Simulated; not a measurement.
# Optical response of a layer of HfS2 (model structure), part 2 of 2

A sheet has no bulk dielectric constant, so the results for HfS2 (model structure) are given per area. The cell was made here by substitution or stacking, whether or not such a phase is known.

DFT, PBE, plane-wave PAW, default files, scalar-relativistic, independent-particle optical response without local fields.

So far. Step 3 (Ground state and bands): There is a gap, 1.31 eV on the path, so no carriers' term is needed. The cell is left with forces up to 0.01 eV/Å after its relaxation.

**4. Spectrum**

The spectrum is a sum over vertical transitions between filled and empty bands at the fixed density, so many empty bands are needed.

This step: DFT, PBE, plane-wave PAW, default files, scalar-relativistic, independent-particle optical response without local fields.

Input file input.yaml:

```yaml
crystal:
  lattice:
    - [3.6525492013, 3.0e-09, 0.0]
    - [-1.8262746032, 3.1632003954, 0.0]
    - [0.0, 0.0, 17.89]
  atoms:
    - { symbol: Hf, position: [0.0, 0.0, 0.5] }
    - { symbol: S, position: [0.3333333333, 0.6666666667, 0.4192190884] }
    - { symbol: S, position: [0.6666666667, 0.3333333333, 0.5807809116] }
kpoints:
  mp_grid: { grid: [8, 8, 1] }
scf:
  occupations: { method: fixed }
hamiltonian:
  xc: pbe
  pseudopotentials: { kind: paw }
output:
  optics:
    e_range: [0, 15]
    de: 0.05
    sigma: 0.1
    nscf_kmesh: { grid: [15, 15, 1] }
    bands: { spectra_wanted_up_to: 15 }
```

Started as:

```bash
$ dft run input.yaml --threads 4 --pin off --max-ram 8192MiB --backend cpu --events-out ev --progress --plain --runs-dir out
```

Numbers of over 12 decimals in the logs are rounded to 6 here.

What it wrote:

```text
[...]
Crystal: 3 atoms, lattice volume = 206.696 Å³
Basis set: ecut = 420 eV, 3935 PW (Γ)
Bands: 23, of which v1, the nominal top of the filled ones, is band 19 counted from 1 (18 counted from 0)
Symmetry: 12 space group operations
[...]
k-points: 10 of 64
[...]
SCF iter   1: F=—  HF=-17530.203678 eV  |F-HF|=—  |Δ(HF+E_count)|=         —  Δρ=9.41e-4  dr2=2.20e-3  ethr=1.77e-3  ⟨swp⟩=5.3  Hψ=971  notcnv=0  defer=15
[...]
SCF iter  10: F=-17530.204068 eV  HF=-17530.204068 eV  |F-HF|=1.09e-11  |Δ(HF+E_count)|=  3.64e-12  Δρ=1.10e-8  dr2=5.03e-13  ethr=1.00e-12  ⟨swp⟩=6.6  Hψ=921  notcnv=0
SCF 1 converged in 10 iterations: F = -17530.204068 eV  dr2 = 5.03e-13
[...]
output.optics: what the bands over the 60 summed would add to eps1, eps2 and the energy-loss function is held between a lower and an upper bound (7 Lanczos steps). eps1, eps2 and their loss function (loss_summed_bands) are given on every row as the summed bands alone make them. Along an axis, on a row where the two bounds hold the loss function to about 1 % of the greater of itself and 0.5 % of |1/eps|, its cell (loss_completed) is given, with the completed eps1 and eps2 that it is formed of (a cell that is left empty reads nan in the table and null in the record). The two bounds hold it so along every axis on all 301 rows up to 15.000 eV. [rest of the remark cut]
SCF converged after 10 iterations
Free energy (F): -17530.204068 eV
[...]
Internal energy: -17530.204068 eV  (E = F + TS)
E sigma→0 (E₀):  -17530.204068 eV
Fermi energy:    -1.439906 eV
[...]
--- Band table (eV; the first three rows and the last of 10) ---
  k-point 0: bands = [... 15 lower, -4.0417, -2.2644, -1.4399, -1.4399, 0.6324, 0.6324, 1.3820, 3.8705]
  k-point 1: bands = [... 15 lower, -3.9523, -2.4124, -1.9721, -1.8195, 0.6119, 1.1216, 1.7103, 3.5798]
  k-point 2: bands = [... 15 lower, -3.7939, -3.7736, -2.3217, -1.9330, 0.2602, 1.8862, 2.2460, 3.5903]
  k-point 9: bands = [... 15 lower, -4.3850, -3.4424, -3.2942, -2.9516, 1.1613, 2.1493, 2.3725, 4.1457]
```

Wall time 26 s (4 threads of Intel Xeon Platinum 8488C (Sapphire Rapids), shared host); peak memory 1.1 GiB.

Read-outs, printed or worked out from the files:

```
static polarisability along x                         : 4.485 Å
onset (0.5 % absorbance, or the direct gap if higher) : 2.072 eV
strongest absorbance peak                             : 2.570 eV
peak absorbance                                       : 20.72 %
least direct gap on the mesh                          : 2.072 eV
bands summed                                          : 60
spectra valid up to                                   : 20.51 eV
program's estimate of the k-sum error in Im epsilon   : 0.07 %
electrons in the f-sum                                : 21.19
```

The absorbance of the free sheet, E ∥ x or y has structure finer than the step of the table below, so its rows give means over 0.5 eV, whole bins alone (the curve runs from 0 to 15 eV). Peaks (eV: height): 2.55: 20.6, 4.60: 7.10, 5.35: 18.4, 6.35: 18.4, 8.80: 12.0, 9.80: 11.6, 13.35: 9.44.

Absorbance of the free sheet, E ∥ x or y against photon energy; means over each step:

photon energy (eV), absorbance of the free sheet, E ∥ x or y (%) and a bar:
```
      1.5        0.0 
      2.0        1.6 ###
      2.5       15.4 #############################
      3.0        8.5 ################
      3.5        3.9 #######
      4.0        3.1 ######
      4.5        5.3 ##########
      5.0        6.4 ############
      5.5       15.6 ##############################
      6.0       14.8 ############################
      6.5       15.1 #############################
      7.0       14.3 ############################
      7.5       10.4 ####################
      8.0        9.8 ###################
      8.5        9.3 ##################
      9.0       10.4 ####################
      9.5        9.4 ##################
     10.0       10.8 #####################
     10.5        7.3 ##############
     11.0        6.4 ############
     11.5        5.9 ###########
     12.0        7.3 ##############
     12.5        7.0 ##############
     13.0        7.2 ##############
     13.5        7.9 ###############
     14.0        7.1 ##############
     14.5        5.3 ##########
```

The Im polarisability per area, E ∥ x or y has structure finer than the step of the table below, so its rows give means over 0.5 eV, whole bins alone (the curve runs from 0 to 15 eV). Peaks (eV: height): 2.55: 16.3, 5.35: 6.75.

The Im polarisability per area, E ∥ x or y by photon energy; means over each step:

photon energy (eV), Im polarisability per area, E ∥ x or y (Å) and a bar:
```
      1.5        0.0 
      2.0        1.3 ###
      2.5       11.7 ##############################
      3.0        5.0 #############
      3.5        1.8 #####
      4.0        1.3 ###
      4.5        2.0 #####
      5.0        2.2 ######
      5.5        5.4 ##############
      6.0        4.6 ############
      6.5        4.4 ###########
      7.0        3.8 ##########
      7.5        2.5 ######
      8.0        2.1 ######
      8.5        1.9 #####
      9.0        2.0 #####
      9.5        1.7 ####
     10.0        1.9 #####
     10.5        1.2 ###
     11.0        1.0 ###
     11.5        0.9 ##
     12.0        1.0 ###
     12.5        1.0 ##
     13.0        0.9 ##
     13.5        1.0 ###
     14.0        0.9 ##
     14.5        0.6 ##
```

The Re polarisability per area, E ∥ x or y by photon energy:

| photon energy (eV) | Re polarisability per area, E ∥ x or y (Å) |
| --- | --- |
| 0.0 | 4.49 |
| 0.5 | 4.59 |
| 1.0 | 4.96 |
| 1.5 | 5.85 |
| 2.0 | 9.40 |
| 2.5 | 8.21 |
| 3.0 | -2.17 |
| 3.5 | -0.183 |
| 4.0 | 1.53 |
| 4.5 | 2.79 |
| 5.0 | 3.99 |
| 5.5 | 0.919 |
| 6.0 | 1.30 |
| 6.5 | -1.41 |
| 7.0 | -1.02 |
| 7.5 | -1.56 |
| 8.0 | -1.10 |
| 8.5 | -0.634 |
| 9.0 | -1.01 |
| 9.5 | -0.745 |
| 10.0 | -1.16 |
| 10.5 | -1.26 |
| 11.0 | -1.04 |
| 11.5 | -0.744 |
| 12.0 | -0.718 |
| 12.5 | -0.879 |
| 13.0 | -0.622 |
| 13.5 | -1.01 |
| 14.0 | -0.900 |
| 14.5 | -0.893 |
| 15.0 | -0.791 |

**5. Static response with local fields**

A static field by perturbation theory: the induced potential is included, and the Born charges come with it.

This step: DFT, PBE, plane-wave PAW, default files, scalar-relativistic, static field response by perturbation theory with local fields.

input.yaml, the sections that differ from step 4:

```yaml
crystal:
  lattice:
    - [3.6525492013, 3.0e-09, 0.0]
    - [-1.8262746032, 3.1632003954, 0.0]
    - [0.0, 0.0, 17.89]
  atoms:
    - { symbol: Hf, position: [0.0, 0.0, 0.5] }
    - { symbol: S, position: [0.3333333333, 0.6666666667, 0.4192190884] }
    - { symbol: S, position: [0.6666666667, 0.3333333333, 0.5807809116] }
  periodic: [true, true, false]
dielectric: {}
# kpoints, scf, hamiltonian: as in step 4
# output: removed
```

What it wrote:

```text
[...]
Warning: crystal.symmetry: narrowed to the stabiliser of the run's FFT grids — unitary ops 12 → 6. A dielectric: run reduces its k-points by its symmetry operations and, unless it solves one direction alone, fills in the field directions that it does not solve by them, which is exact only for operations that map its FFT grids onto themselves: under any other, a row that it fills in would bear another direction's share of the grids' error, or an atom's Born charges a like atom's. Excluded: 6 operations. The run can therefore solve more perturbations, solve them on more k-points, or both, and cost more. [rest of the remark cut]
[...]
Crystal: 3 atoms, lattice volume = 341.768 Å³
Basis set: ecut = 420 eV, 6567 PW (Γ), exchange–correlation on 50×50×400 points (8 copies of the dense FFT grid, shifted against one another)
Bands: 23, of which v1, the nominal top of the filled ones, is band 19 counted from 1 (18 counted from 0)
Symmetry: 12 space group operations
k-points: 21 of 64 (irreducible under 2 space group operations, time reversal used)
[...]
SCF iter   1: F=—  HF=-17530.201558 eV  |F-HF|=—  |Δ(HF+E_count)|=         —  Δρ=7.07e-4  dr2=2.05e-3  ethr=1.77e-3  ⟨swp⟩=7.3  Hψ=2601  notcnv=0  defer=38
[...]
SCF iter   9: F=-17530.204040 eV  HF=-17530.204040 eV  |F-HF|=1.75e-10  |Δ(HF+E_count)|=   5.63e-9  Δρ=5.47e-8  dr2=7.42e-12  ethr=1.00e-12  ⟨swp⟩=14.5  Hψ=2682  notcnv=0
SCF 1 converged in 9 iterations: F = -17530.204040 eV  dr2 = 7.42e-12
[...]
DFPT response loops at Γ: preconditioner auto → none (the input reference at scf.mixing.eps_inf says where Resta's filter doesn't serve); β = 0.50; Broyden in place of MSR1
── the response to a field inside a basis, on 10×10×1 k-points: an SCF that follows is theirs, and a resumed run solves both again ──
Bands: 20, of which v1, the nominal top of the filled ones, is band 19 counted from 1 (18 counted from 0)
k-points: 30
[...]
Eigensolver: Dense (30 Hₖ)
SCF iter   1: F=—  HF=-17530.199708 eV  |F-HF|=—  |Δ(HF+E_count)|=         —  Δρ=7.08e-5  dr2=1.06e-5  ethr=1.00e-1
[...]
SCF iter   5: F=-17530.199708 eV  HF=-17530.199708 eV  |F-HF|=1.78e-9  |Δ(HF+E_count)|=   1.03e-7  Δρ=3.52e-6  dr2=2.20e-8  ethr=5.57e-10
SCF 1 converged in 5 iterations: F = -17530.199708 eV  dr2 = 2.20e-8
[...]
SCF converged after 9 iterations
Free energy (F): -17530.204040 eV
[...]
Internal energy: -17530.204040 eV  (E = F + TS)
E sigma→0 (E₀):  -17530.204040 eV
Fermi energy:    -6.407055 eV
[...]
--- Band table (eV; the first three rows and the last of 21) ---
  k-point 0: bands = [... 15 lower, -9.0088, -7.2315, -6.4071, -6.4071, -4.3347, -4.3347, -3.5852, -1.0910]
  k-point 1: bands = [... 15 lower, -8.9194, -7.3795, -6.9392, -6.7866, -4.3552, -3.8456, -3.2568, -1.3878]
  k-point 2: bands = [... 15 lower, -8.7610, -8.7407, -7.2888, -6.9001, -4.7069, -3.0809, -2.7212, -1.3772]
  k-point 20: bands = [... 15 lower, -9.0434, -8.4739, -8.4629, -7.5672, -3.7627, -3.2864, -2.3484, -1.1070]
--- Dielectric response (ions clamped): 3 representative field directions + reference, inside a basis on a mesh of 100 k-points (Σ response iterations 15) ---
  ε∞ (high-frequency dielectric tensor):
        2.763573     0.000000    -0.000000
        0.000000     2.763573     0.000000
       -0.000000     0.000000     1.158174
  α∞ (the layer's polarisability for a field applied outside it; Å, Gaussian; ε∞ is over the cell's 29.581 Å):
        4.151373     0.000000    -0.000000
        0.000000     4.151373     0.000000
       -0.000000     0.000000     0.372334
  Born effective charges Z* (e; rows j = field, columns β = displacement):
    site 0:
         6.70149    0.00000   -0.00000
         0.00000    6.70149    0.00000
        -0.00000    0.00000    0.41719
    site 1:
        -3.35075   -0.00000    0.00000
        -0.00000   -3.35075   -0.00000
         0.00000   -0.00000   -0.20860
    site 2:
        -3.35075   -0.00000    0.00000
        -0.00000   -3.35075   -0.00000
         0.00000   -0.00000   -0.20860
  Z* charge neutrality: 6.308e-3 e pre-enforcement
  solved inside a basis spanned on kpoints, on 10×10×1 k-points transformed towards the longest dipole: ε∞ is read to err by 1.1e-2, Z* by 7.3e-2 e (field_mesh: kpoints solves on kpoints); Z* is corrected for what the basis lacks
```

It took 84 s on 4 threads; peak memory 1.3 GiB; 2.7 min of CPU time.

This step gave:

```
static polarisability along x : 4.151 Å
```

Polarisability per area with local fields (Å):

```
4.15 0.00 0.00
0.00 4.15 0.00
0.00 0.00 0.37
```

Diagonal elements. Born, by row:

| atom | Z*xx (e) | Z*yy (e) | Z*zz (e) |
| --- | --- | --- | --- |
| Hf1 | 6.701 | 6.701 | 0.417 |
| S2 | -3.351 | -3.351 | -0.209 |
| S3 | -3.351 | -3.351 | -0.209 |

The principal values of the polarisability per area with local fields are 0.37, 4.15 and 4.15 Å.

**6. Results**

| Property | Result |
| --- | --- |
| gap on the path | 1.31 eV |
| least direct gap on the path | 2.07 eV |
| static polarisability along x | 4.49 Å |
| onset (0.5 % absorbance, or the direct gap if higher) | 2.07 eV |
| strongest absorbance peak | 2.57 eV |
| peak absorbance | 20.7 % |
| static polarisability along x (static response with local fields) | 4.15 Å |

**Reading.** At this level (PBE, independent particles) the HfS2 sheet has a static in-plane polarisability of 4.49 Å (4.15 Å with local fields) and absorbs 6.0 % of green light at normal incidence. The gap is indirect (1.31 eV), so absorption without phonons can begin only at the direct gap of 2.07 eV. Lines 0.1 eV wide carry a tail of absorption under the direct gap, past the threshold already at 1.99 eV. In the base run the highest peak of the absorbance is 20.7 % of normally incident light, at 2.57 eV (E ∥ x, up to 15 eV). With local fields and the functional's kernel the static response is 4.15 against 4.49 for independent particles (-7 %). In the base spectrum excitons and phonon-assisted transitions are missing, and so are local fields; PBE gaps are as a rule too small, which pulls the onset down and the polarisability up. In the base run ε includes the program's bounded estimate of what the bands above those summed add. Spin-orbit coupling is left out although heavy atoms are present. In the base run the cell is 17.9 Å high, and the in-plane polarisability is (ε − 1) times that height over 4π; a run in another cell uses its own height.

[Logs are printed without paths, hosts, clocks, repeated set-up lines and the standing remarks that a program may print on its own settings, such as how far it seeks lower states.]

[Hosts, paths, dates, database ids (printed as entryN), source tags and the programs' standing remarks are cut or masked in the printed files.]
